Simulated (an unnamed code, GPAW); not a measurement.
# Accuracy in the optics of NiO2 (model structure)

How far do the settings move the optical read-outs of NiO2 (model structure)? The structure is a model built here, which may or may not match a known phase. The cell is first relaxed with the unnamed code.

Method: DFT, PBE, plane-wave PAW (GPAW data sets), scalar-relativistic, RPA, optical limit, in GPAW 26.7.0.

## 1. The structure

The cell holds 3 atoms: 1 Ni and 2 O. Its edges and angles: a = 2.617 Å, b = 2.617 Å, c = 27.528 Å, α = 90.0°, β = 90.0°, γ = 60.0°. All S replaced by O in a single layer of NiS2. Vacuum lies along c. The height across the vacuum is the one that the program set for its solve, not the one typed.

## 2. Relaxation

Spectra hang on bond lengths, so the cell is first brought to its minimum.

This step: DFT, PBE, plane-wave PAW, default files, scalar-relativistic, relaxation (unnamed code).

Contents of input.yaml:

```yaml
crystal:
  lattice:
    - [2.6170470187, 0.0, 0.0]
    - [1.3085235094, 2.2664292011, 0.0]
    - [0.0, 0.0, 18.36015207]
  atoms:
    - { symbol: Ni, position: [0.3333333333, 0.3333333333, 0.5], spin: 1.0 }
    - { symbol: O, position: [0.0, 0.0, 0.55076472] }
    - { symbol: O, position: [0.6666666667, 0.6666666667, 0.44923528] }
  periodic: [true, true, false]
magnetization:
  spin_polarized: true
kpoints:
  mp_grid: { grid: [10, 10, 1] }
scf:
  occupations: { method: fermi_dirac, width: 0.05 }
hamiltonian:
  xc: pbe
output:
  forces: true
  stress: true
  write_density: true
  write_potential: true
  elf: true
  volumetric_format: npy
relax:
  f_tol: 0.02
  max_steps: 50
  cell: {}
```

Started as:

```bash
> dft run input.yaml --threads 1 --pin off --max-ram 4096MiB --backend cpu --events-out ev --progress --plain --runs-dir out
```

Numbers of over 12 decimals in the logs are rounded to 6 here.

The program printed:

```text
[...]
cell:  # Å, volume = 189.6326 Å³
    - [2.820346, -3.111008315054195e-11, 0]
    - [1.410173, 2.442491, 0]
    - [0, 0, 27.528192]
  atoms:
    - { symbol: Ni, position: [0.333333, 0.333333, 0.333479] }
    - { symbol: O, position: [0, 2.0459630202771052e-19, 0.367706] }
    - { symbol: O, position: [0.666667, 0.666667, 0.299252] }
[key lines of the parts left out:]
SCF converged after 12 iterations
Magnetization: 0.0000 μB (15.0000 up, 15.0000 down)
Free energy (F): -6971.761368 eV
Fermi energy:    -7.438161 eV
P = ½ c Tr σ = 0.0265 N/m
```

Run time: 77 s. Hardware: 1 thread of Arm Neoverse V1, shared host; peak memory 0.47 GiB.

With the open boundary the program solves in a cell lengthened to 27.5 Å along the normal; volumes below are of that cell.

Step by step:

| step | energy less that of the first step (eV) | largest force component (eV/Å) | volume (Å³) |
| --- | --- | --- | --- |
| 1 | 0.0000 | 2.5637 | 163.28 |
| 2 | -0.4436 | 1.4070 | 172.92 |
| 3 | -0.6486 | 0.3414 | 184.33 |
| 4 | -0.6559 | 0.0787 | 186.46 |
| 5 | -0.6561 | 0.0037 | 186.58 |
| 6* | -0.7120 | 0.0127 | 186.58 |
| 7 | -0.7145 | 0.0114 | 189.11 |
| 8 | -0.7141 | 0.0018 | 189.63 |
| 9* | -0.7172 | 0.0020 | 189.63 |

Relaxation steps marked * repeat the geometry before them on a plane-wave basis chosen anew for their cell, so energy and pressure can jump there.

Forces are held to the 12 operations that the run works with; a distortion that breaks them can't arise in this run.

| cell as run | before | after | change |
| --- | --- | --- | --- |
| a (Å) | 2.617 | 2.820 | +7.8 % |
| b (Å) | 2.617 | 2.820 | +7.8 % |

The atoms that moved most (Å, along periodic axes as changes of fractional coordinates times the final cell, across vacuum about the mean position):

| atom | dx | dy | dz | length |
| --- | --- | --- | --- | --- |
| O3 | 0.000 | 0.000 | -0.010 | 0.010 |
| O2 | 0.000 | 0.000 | 0.010 | 0.010 |

The relaxed structure:

```xyz
3
Lattice="2.8203 0.0000 0.0000 1.4102 2.4425 0.0000 0.0000 0.0000 27.5282" Properties=species:S:1:pos:R:3
Ni    1.4102    0.8142    9.1801
O     0.0000    0.0000   10.1223
O     2.8203    1.6283    8.2379
```

The relaxation ends with a largest force component of 0.0020 eV/Å. No moment survives the cycle: this start ends non-magnetic.

## 3. Ground state

First the ground state: is it a metal or has it a gap?

This step: DFT, PBE, plane-wave PAW (GPAW data sets), scalar-relativistic, ground state (GPAW 26.7.0).

The cell differs from the one that the last finished run ended in (c 27.528 → 18.360 Å).

Contents of gs.py:

```python
from ase import Atoms
from ase.dft.bandgap import bandgap
from gpaw import GPAW, PW, FermiDirac

atoms = Atoms(['Ni', 'O', 'O'],
              cell=[[2.820346039302, -0.000000000029, 0.000000000000],
                    [1.410173019676, 2.442491317484, 0.000000000000],
                    [0.000000000000, 0.000000000000, 18.360152070000]],
              scaled_positions=[[0.333333333333, 0.333333333333, 0.500000000000],
                                [1.000000000000, 0.000000000000, 0.551318638800],
                                [0.666666666667, 0.666666666667, 0.448681361200]],
              pbc=[True, True, False])
atoms.set_initial_magnetic_moments([1.0, 0.0, 0.0])
atoms.calc = GPAW(mode=PW(400), xc='PBE', kpts={'size': (9, 9, 1), 'gamma': True},
                  occupations=FermiDirac(0.05), maxiter=150, txt='gs.txt')
print('energy (eV)', atoms.get_potential_energy())
print('Fermi level (eV)', atoms.calc.get_fermi_level())
print('valence electrons', atoms.calc.get_number_of_electrons())
print('gap (eV)', bandgap(atoms.calc, output=None)[0])
print('direct gap (eV)', bandgap(atoms.calc, direct=True, output=None)[0])
print('moments', atoms.get_magnetic_moments().round(3).tolist())
atoms.calc.write('gs.gpw')
```

Started as:

```bash
> OMP_NUM_THREADS=1 python gs.py
```

The program printed:

```text
__  _  _
 | _ |_)|_||  |
 |__||  | ||/\| - 26.7.0

Versions:
  Python: 3.12.14
  ASE:    3.29.0
  Numpy:  2.5.5
  Scipy:  1.18.1
  Libxc:  7.0.0

Input parameters:
  mode=PW(ecut=400.0),
  kpts=MonkhorstPack(size=(9, 9, 1), gamma=True),
  maxiter=150,
  occupations=Occupations(name='fermi-dirac', width=0.05, fixmagmom=False),
  xc=XC(name='PBE')

Diagonalizing LCAO Hamiltonian
Converting LCAO to pw mode

          O
[...]
|         19 |         3.881 |     0.000 |         3.881 |     0.000 |

Gap: 1.378 eV
Transition (v -> c):
  (s=0, k=1, n=13, [0.11, 0.11, 0.00]) -> (s=1, k=3, n=14, [0.22, 0.22, 0.00])
Direct/indirect transitions are different
Direct gap: 1.512 eV
Transition at: (s=0->1, k=3, n=13, [0.22, 0.22, 0.00])
vacuum-level: 2.765  # V

--- standard output ---
energy (eV) -15.944151
Fermi level (eV) -4.605144
valence electrons 28.0
gap (eV) 1.378357
direct gap (eV) 1.511917
moments [-0.0, 0.0, 0.0]
[key lines of the parts left out:]
Converged in 13 steps
Free energy:     -15.944151
dipole moment: (-13.370894, -7.719689, 0.000009)  # |e|*Ang
```

Read-outs, printed or worked out from the files:

```
energy                 : -15.94 eV
Fermi energy           : -4.605 eV
gap on the k-mesh      : 1.378 eV
direct gap on the mesh : 1.512 eV
electrons              : 28
```

There is a gap, 1.38 eV on this mesh (points off the mesh can give less), so no carriers' term is needed.

## 4. Bands for the response

The response needs many more empty bands than the density does.

This step: DFT, PBE, plane-wave PAW (GPAW data sets), scalar-relativistic, bands at fixed density (GPAW 26.7.0).

Contents of nscf.py:

```python
from ase.dft.bandgap import bandgap
from gpaw import GPAW, FermiDirac

calc = GPAW('gs.gpw').fixed_density(kpts={'size': (26, 26, 1), 'gamma': True}, nbands=48, convergence={'bands': 42},
                                    occupations=FermiDirac(0.001), txt='nscf.txt')
print('gap (eV)', bandgap(calc, output=None)[0])
print('direct gap (eV)', bandgap(calc, direct=True, output=None)[0])
print('top band over the Fermi level (eV)', min(calc.get_eigenvalues(kpt=k)[41] for k in range(len(calc.get_ibz_k_points()))) - calc.get_fermi_level())
calc.write('full.gpw', mode='all')
```

Started as:

```bash
> OMP_NUM_THREADS=1 python nscf.py
```

The program printed:

```text
Diagonalizing LCAO Hamiltonian
Converting LCAO to pw mode
convergence criteria:
- Maximum integral of absolute [eigenst]ate change: 4e-08 eV^2 / valence electron
maximum number of iterations: 150

SCF iterations
|iter     |      energy | eigst |  dens |  magmom |
|iter:   1||             | +3.32 |       |  +0.0000|
|iter:   2||             | +2.11 |       |  +0.0000|
|iter:   3||             | +1.33 |       |  +0.0000|
[...]
|iter:  19||             | -7.23 |       |  +0.0000|
|iter:  20||             | -7.36 |       |  +0.0000|
|iter:  21||             | -7.53c|       |  +0.0000|
SCF steps: 21
  __  _  _
 | _ |_)|_||  |
 |__||  | ||/\| - 26.7.0

Versions:
  Python: 3.12.14
  ASE:    3.29.0
  Numpy:  2.5.5
  Scipy:  1.18.1
  Libxc:  7.0.0

Input parameters:
  mode=PW(ecut=400.0),
  convergence={'bands': 42},
  gpts=array([14, 14, 90]),
  kpts=MonkhorstPack(size=(26, 26, 1), gamma=True),
  maxiter=150,
  nbands=48,
  occupations=Occupations(name='fermi-dirac', width=0.001, fixmagmom=False),
  parallel={},
  xc=XC(name='PBE')

--- standard output ---
gap (eV) 1.311175
direct gap (eV) 1.509512
top band over the Fermi level (eV) 22.296414
```

Read-outs, printed or worked out from the files:

```
gap on the k-mesh      : 1.311 eV
direct gap on the mesh : 1.510 eV
```

## 5. Dielectric function, RPA

Local fields let the induced charge screen the field inside the cell, which as a rule lowers ε, most along directions where the density is uneven.

This step: DFT, PBE, plane-wave PAW (GPAW data sets), scalar-relativistic, RPA, optical limit (GPAW 26.7.0).

Contents of df.py:

```python
from gpaw.response.df import DielectricFunction

df = DielectricFunction('full.gpw', frequencies={'type': 'nonlinear', 'domega0': 0.03, 'omega2': 8},
                        ecut=50,
                        eta=0.05,
                        nbands=42,
                        truncation='2D',
                        txt='df.txt')
for direction in ['x', 'z']:
    df.get_polarizability(xc='RPA', direction=direction, filename=f'df_{direction}.csv')
```

Started as:

```bash
> OMP_NUM_THREADS=1 python df.py
```

The program printed:

```text
Using integrator: PointIntegrator
NonLinearFrequencyDescriptor(from 0.000 to 97.120 eV, 538 points)
Nonperiodic BCs:  [False False  True]
Using integrator: PointIntegrator
NonLinearFrequencyDescriptor(from 0.000 to 97.120 eV, 538 points)
Nonperiodic BCs:  [False False  True]

Calculating chi0 body with:
    Ground state adapter containing:
    Number of spins: 2
    Number of kpoints: 676
    Number of irreducible kpoints: 70
    Number of completely occupied states: 14
    Number of partially occupied states: 14

    Linear response parametrization:
    q_c: [0.0, 0.0, 0.0]
[...]
Calculating chi0 optical extensions with:
    Ground state adapter containing:
    Number of spins: 2
    Number of kpoints: 676
    Number of irreducible kpoints: 70
    Number of completely occupied states: 14
    Number of partially occupied states: 14

    Linear response parametrization:
    Number of frequency points: 538
    Planewave cutoff: 50.0
    Number of bands: 42
    Number of planewaves: 111
    Broadening (eta): 0.05
Integrating chi0 head and wings.

Symmetries of q_c:
    Direct symmetries (Uq -> q): 6
    Indirect symmetries (TUq -> q): 6
In total 12 allowed symmetries.

70 groups of equivalent kpoints. 89.644970% reduction.

Integral kind: spectral function wings
```

This step gave:

| Property | Result |
| --- | --- |
| static polarisability along x | 4.495 Å |

The absorbance of the free sheet, E ∥ x has structure finer than the step of the table below, so its rows give means over 1 eV, whole bins alone (the curve runs from 0 to 22.2 eV). Peaks (eV: height): 2.2: 15.2, 4.1: 11.1, 5.2: 7.38, 7.0: 5.43, 16.7: 9.22.

Sum at mesh points, not converged in k; values under the direct gap are tails of Lorentzian lines. The absorbance of the free sheet, E ∥ x by photon energy; means over each step:

| photon energy (eV) | absorbance of the free sheet, E ∥ x (%) |
| --- | --- |
| 1 | 0.173 |
| 2 | 8.42 |
| 3 | 8.32 |
| 4 | 6.64 |
| 5 | 4.70 |
| 6 | 2.99 |
| 7 | 3.02 |
| 8 | 1.03 |
| 9 | 0.907 |
| 10 | 1.24 |
| 11 | 1.71 |
| 12 | 2.01 |
| 13 | 2.77 |
| 14 | 3.21 |
| 15 | 4.36 |
| 16 | 6.22 |
| 17 | 7.91 |
| 18 | 6.52 |
| 19 | 5.89 |
| 20 | 6.02 |
| 21 | 6.20 |

## 6. Broadening, 0.3 eV

Only the lines' width or shape changes, not the transitions.

Contents of df.py:

```python
from gpaw.response.df import DielectricFunction

df = DielectricFunction('full.gpw', frequencies={'type': 'nonlinear', 'domega0': 0.03, 'omega2': 8},
                        ecut=50,
                        eta=0.3,
                        nbands=42,
                        truncation='2D',
                        txt='df.txt')
for direction in ['x']:
    df.get_polarizability(xc='RPA', direction=direction, filename=f'df_{direction}.csv')
```

Started as:

```bash
> OMP_NUM_THREADS=1 python df.py
```

The program printed:

```text
Using integrator: PointIntegrator
NonLinearFrequencyDescriptor(from 0.000 to 97.120 eV, 538 points)
Nonperiodic BCs:  [False False  True]
Using integrator: PointIntegrator
NonLinearFrequencyDescriptor(from 0.000 to 97.120 eV, 538 points)
Nonperiodic BCs:  [False False  True]

Calculating chi0 body with:
    Ground state adapter containing:
    Number of spins: 2
    Number of kpoints: 676
    Number of irreducible kpoints: 70
    Number of completely occupied states: 14
    Number of partially occupied states: 14

    Linear response parametrization:
    q_c: [0.0, 0.0, 0.0]
[...]
Calculating chi0 optical extensions with:
    Ground state adapter containing:
    Number of spins: 2
    Number of kpoints: 676
    Number of irreducible kpoints: 70
    Number of completely occupied states: 14
    Number of partially occupied states: 14

    Linear response parametrization:
    Number of frequency points: 538
    Planewave cutoff: 50.0
    Number of bands: 42
    Number of planewaves: 111
    Broadening (eta): 0.3
Integrating chi0 head and wings.

Symmetries of q_c:
    Direct symmetries (Uq -> q): 6
    Indirect symmetries (TUq -> q): 6
In total 12 allowed symmetries.

70 groups of equivalent kpoints. 89.644970% reduction.

Integral kind: spectral function wings
```

Read-outs, printed or worked out from the files:

| Item | Value |
| --- | --- |
| static polarisability along x | 4.432 Å |
| strongest absorbance peak | 2.359 eV |
| peak absorbance | 9.182 % |

The absorbance of the free sheet has structure finer than the step of the table below, so its rows give means over 0.5 eV, whole bins alone (the curve runs from 0 to 22.2 eV). Peaks (eV: height): base run 2.24: 15.2, 4.07: 11.1, 5.22: 7.38, 6.99: 5.43, 16.75: 9.22; broadening, 0.3 eV 2.36: 9.18, 16.75: 7.46.

The runs together. The absorbance of the free sheet by photon energy; means over each step:

| photon energy (eV) | base run (%) | broadening, 0.3 eV (%) |
| --- | --- | --- |
| 0.5 | 0.0149 | 0.0847 |
| 1.0 | 0.0913 | 0.476 |
| 1.5 | 1.58 | 2.30 |
| 2.0 | 9.52 | 6.92 |
| 2.5 | 10.9 | 8.97 |
| 3.0 | 8.43 | 7.85 |
| 3.5 | 5.82 | 6.46 |
| 4.0 | 7.76 | 6.65 |
| 4.5 | 5.02 | 5.55 |
| 5.0 | 4.81 | 4.86 |
| 5.5 | 3.77 | 4.17 |
| 6.0 | 3.25 | 3.48 |
| 6.5 | 2.76 | 3.24 |
| 7.0 | 4.01 | 3.26 |
| 7.5 | 1.25 | 2.03 |
| 8.0 | 1.10 | 1.50 |
| 8.5 | 0.857 | 1.29 |
| 9.0 | 1.00 | 1.24 |
| 9.5 | 0.877 | 1.20 |
| 10.0 | 0.986 | 1.39 |
| 10.5 | 2.06 | 1.85 |
| 11.0 | 1.67 | 1.82 |
| 11.5 | 1.56 | 1.81 |
| 12.0 | 1.79 | 2.09 |
| 12.5 | 2.73 | 2.62 |
| 13.0 | 2.89 | 2.85 |
| 13.5 | 2.78 | 2.97 |
| 14.0 | 3.18 | 3.33 |
| 14.5 | 3.94 | 3.88 |
| 15.0 | 4.27 | 4.36 |
| 15.5 | 5.13 | 5.09 |
| 16.0 | 6.16 | 5.99 |
| 16.5 | 7.69 | 7.02 |
| 17.0 | 7.94 | 7.32 |
| 17.5 | 7.31 | 6.97 |
| 18.0 | 6.50 | 6.43 |
| 18.5 | 6.03 | 6.05 |
| 19.0 | 5.88 | 5.89 |
| 19.5 | 5.81 | 5.85 |
| 20.0 | 6.02 | 5.94 |
| 20.5 | 6.07 | 5.97 |
| 21.0 | 6.11 | 6.06 |
| 21.5 | 6.25 | 6.19 |

The static polarisability goes from 4.49 to 4.43 Å.

## 7. Local-field cutoff, 20 eV

The size of the dielectric matrix is changed.

Contents of df.py:

```python
from gpaw.response.df import DielectricFunction

df = DielectricFunction('full.gpw', frequencies={'type': 'nonlinear', 'domega0': 0.03, 'omega2': 8},
                        ecut=20,
                        eta=0.05,
                        nbands=42,
                        truncation='2D',
                        txt='df.txt')
for direction in ['z']:
    df.get_polarizability(xc='RPA', direction=direction, filename=f'df_{direction}.csv')
```

Started as:

```bash
> OMP_NUM_THREADS=1 python df.py
```

The program printed:

```text
Using integrator: PointIntegrator
NonLinearFrequencyDescriptor(from 0.000 to 97.120 eV, 538 points)
Nonperiodic BCs:  [False False  True]
Using integrator: PointIntegrator
NonLinearFrequencyDescriptor(from 0.000 to 97.120 eV, 538 points)
Nonperiodic BCs:  [False False  True]

Calculating chi0 body with:
    Ground state adapter containing:
    Number of spins: 2
    Number of kpoints: 676
    Number of irreducible kpoints: 70
    Number of completely occupied states: 14
    Number of partially occupied states: 14

    Linear response parametrization:
    q_c: [0.0, 0.0, 0.0]
[...]
Calculating chi0 optical extensions with:
    Ground state adapter containing:
    Number of spins: 2
    Number of kpoints: 676
    Number of irreducible kpoints: 70
    Number of completely occupied states: 14
    Number of partially occupied states: 14

    Linear response parametrization:
    Number of frequency points: 538
    Planewave cutoff: 20.0
    Number of bands: 42
    Number of planewaves: 13
    Broadening (eta): 0.05
Integrating chi0 head and wings.

Symmetries of q_c:
    Direct symmetries (Uq -> q): 6
    Indirect symmetries (TUq -> q): 6
In total 12 allowed symmetries.

70 groups of equivalent kpoints. 89.644970% reduction.

Integral kind: spectral function wings
```

The local-field cutoff is low, so local fields may not be converged.

The Im polarisability per area has structure finer than the step of the table below, so its rows give means over 1 eV, whole bins alone (the curve runs from 0 to 22.2 eV). Peaks (eV: height): base run 2.8: 0.145, 5.2: 0.0776, 10.0: 0.539, 21.6: 0.201; local-field cutoff, 20 eV 2.7: 0.169, 5.2: 0.0824, 6.0: 0.0787, 9.7: 0.523, 21.6: 0.211.

The runs together. The Im polarisability per area by photon energy; means over each step:

| photon energy (eV) | base run (Å) | local-field cutoff, 20 eV (Å) |
| --- | --- | --- |
| 1 | 0.00170 | 0.00210 |
| 2 | 0.0508 | 0.0626 |
| 3 | 0.0754 | 0.0867 |
| 4 | 0.0180 | 0.0211 |
| 5 | 0.0319 | 0.0355 |
| 6 | 0.0287 | 0.0327 |
| 7 | 0.0173 | 0.0206 |
| 8 | 0.0274 | 0.0254 |
| 9 | 0.0677 | 0.114 |
| 10 | 0.312 | 0.308 |
| 11 | 0.121 | 0.0990 |
| 12 | 0.0959 | 0.0762 |
| 13 | 0.0760 | 0.0707 |
| 14 | 0.0834 | 0.0797 |
| 15 | 0.109 | 0.101 |
| 16 | 0.111 | 0.103 |
| 17 | 0.117 | 0.108 |
| 18 | 0.108 | 0.0996 |
| 19 | 0.114 | 0.121 |
| 20 | 0.143 | 0.177 |
| 21 | 0.154 | 0.164 |

## 8. Tetrahedron sum

Tetrahedron integration interpolates energies linearly between mesh points.

Contents of df.py:

```python
from gpaw.response.df import DielectricFunction

df = DielectricFunction('full.gpw', frequencies={'type': 'nonlinear', 'domega0': 0.03, 'omega2': 8},
                        ecut=50,
                        eta=0.05,
                        nbands=42,
                        truncation='2D',
                        integrationmode='tetrahedron integration',
                        txt='df.txt')
for direction in ['x']:
    df.get_polarizability(xc='RPA', direction=direction, filename=f'df_{direction}.csv')
```

Started as:

```bash
> OMP_NUM_THREADS=1 python df.py
```

The program printed:

```text
Using integrator: TetrahedronIntegrator

--- standard output ---
[traceback left out]
ValueError: The ground state k-point grid does not include all vertices of the IBZ. Please use optimal_monkhorst_pack_grid(..., contains_ibz_vertices=True) from gpaw.bztools to generate your k-point grid.
```

The run ended with an error.

The program's message: “ValueError: The ground state k-point grid does not include all vertices of the IBZ. Please use optimal_monkhorst_pack_grid(..., contains_ibz_vertices=True) from gpaw.bztools to generate your k-point g …”

(Continued in part 2 of 2.)

[Machine, clock and banner lines and Python warnings are left out of the logs.]

[Logs are printed without paths, hosts, clocks, repeated set-up lines and the standing remarks that a program may print on its own settings, such as how far it seeks lower states.]

[Hosts, paths, dates, database ids (printed as entryN), source tags and the programs' standing remarks are cut or masked in the printed files.]
